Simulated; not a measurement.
# MnO2: parallel and opposed starts

Does MnO2 prefer parallel or opposed moments?

Main program and level: unnamed code; PBEsol with U = 4 eV on Mn d; plane-wave spin-polarised DFT, collinear, PAW, self-consistent single point; PAW set soft_1.

**1. The structure**

Symmetry: P-3m1, No. 164, trigonal system. The conventional cell has a = 2.857 Å, b = 2.857 Å, c = 4.601 Å, α = 90.00°, β = 90.00°, γ = 120.00°. Mn has 6 O at 1.90 Å nearest. Nearest to O lie 3 Mn at 1.90 Å. Farther neighbours and most contacts between anions are not listed.

Coordinates:

```cif
data_structure
_symmetry_space_group_name_H-M 'P-3m1'
_symmetry_Int_Tables_number 164
_cell_length_a 2.8566
_cell_length_b 2.8566
_cell_length_c 4.6014
_cell_angle_alpha 90.000
_cell_angle_beta 90.000
_cell_angle_gamma 120.000
_cell_volume 32.52
loop_
_atom_site_label
_atom_site_type_symbol
_atom_site_symmetry_multiplicity
_atom_site_Wyckoff_symbol
_atom_site_fract_x
_atom_site_fract_y
_atom_site_fract_z
_atom_site_occupancy
Mn1 Mn 1 b 0.00000 0.00000 0.50000 1
O1 O 2 d 0.66667 0.33333 0.29371 1
```

**2. Run 1 (ferro +)**

The first start has every moment pointing the same way.

input.yaml

```yaml
crystal:
  lattice:
    - [2.8565781804, 0.0, 0.0]
    - [-1.4282890902, 2.4738692722, 0.0]
    - [0.0, 0.0, 4.6013740589]
  atoms:
    - { symbol: Mn, position: [0.0, 0.0, 0.5], spin: 4.5 }
    - { symbol: O, position: [0.66666667, 0.33333333, 0.29370743] }
    - { symbol: O, position: [0.33333333, 0.66666667, 0.70629257] }
magnetization:
  spin_polarized: true
kpoints:
  mp_grid: { grid: [12, 12, 6] }
hamiltonian:
  xc: pbesol
  hubbard: { sites: [{ species: Mn, l: d, u_eff: 4.0 }] }
  pseudopotentials: { kind: paw, paw: { folder: soft_1 }, xc_functional: pbe }
scf:
  occupations: { method: fermi_dirac, width: 0.05 }
checkpoint:
  write: ground.run
  compress: false
  write_wavefunctions: false
  write_every: 100000
```

On the command line:

```bash
$ dft run input.yaml --threads 4 --pin off --max-ram 8192MiB --backend cpu --events-out ev --progress --plain --runs-dir out
```

Planned after this: order 2, typed as antiferro q=(0,1/2,0) +−; run 3 (antiferro q=(0,1/2,1/2) +−); run 4 (antiferro q=(0,0,1/2) +−); energies of the orders; do the couplings give these energies?. Settings of the main run: cutoff 420 eV, 12×12×6 k-mesh, Fermi-Dirac occupations, smearing width 0.05 eV, start orbitals atoms, PAW set soft 1.

Q: Predict the largest site moment in that state.

The site moments add up to 2.56 μB, near the cell's 3.00 μB; the rest lies between the atoms. Symmetry leaves 2 kinds of site among the 3 atoms, and equivalent atoms carry values of equal size. Of the runs that finished, the ferromagnetic state from the start «ferro +» lies lowest, with moments up to 2.76 μB, 1.1 meV a magnetic atom below the next, an antiferromagnetic state.

```
lowest state found                : ferromagnetic (started as ferro +)
largest site moment in that state : 2.76 μB
net moment a cell in that state   : 3 μB
next state                        : antiferromagnetic, 1.09 meV a magnetic atom higher
```

The two lowest states lie so close that the mesh, the functional or spin–orbit coupling could swap them. The moments on Mn change by no more than 4 % between the orders, so they keep their size. The couplings rank the orders as the self-consistent runs do; the largest miss is 0.536 meV, on an order at 58.1 meV.

Wall times in the study that this comes from, which may hold more runs than are used here (PBEsol+U, spin-polarised, MnO2, cutoff 420 eV), all on 4 threads of Arm Neoverse V2, shared host:

| run | atoms | k-mesh | wall time |
| --- | --- | --- | --- |
| SCF | 3 | 12×12×6 | 3.4 s |
| SCF | 6 | 12×6×6 | 6.2 s |
| SCF | 6 | 12×6×12 | 11 s |
| SCF | 6 | 12×12×3 | 3.6 s |
| SCF, exchange couplings and bands, from a saved state | 3 | 12×12×6 | 1.8 min |

Each time is that of one step. Some steps read the files of earlier runs, which need not all be listed here.

[Logs and program files are shortened in this print: banners, set-up blocks, solver, clock and traceback lines can be left out without a mark of their own.]

[Logs are printed without paths, hosts, clocks, repeated set-up lines and the standing remarks that a program may print on its own settings, such as how far it seeks lower states.]

[Hosts, paths, dates, database ids (printed as entryN), source tags and the programs' standing remarks are cut or masked in the printed files.]

[Where a cell is said to come from a database of computed structures, the database is the Materials Project.]
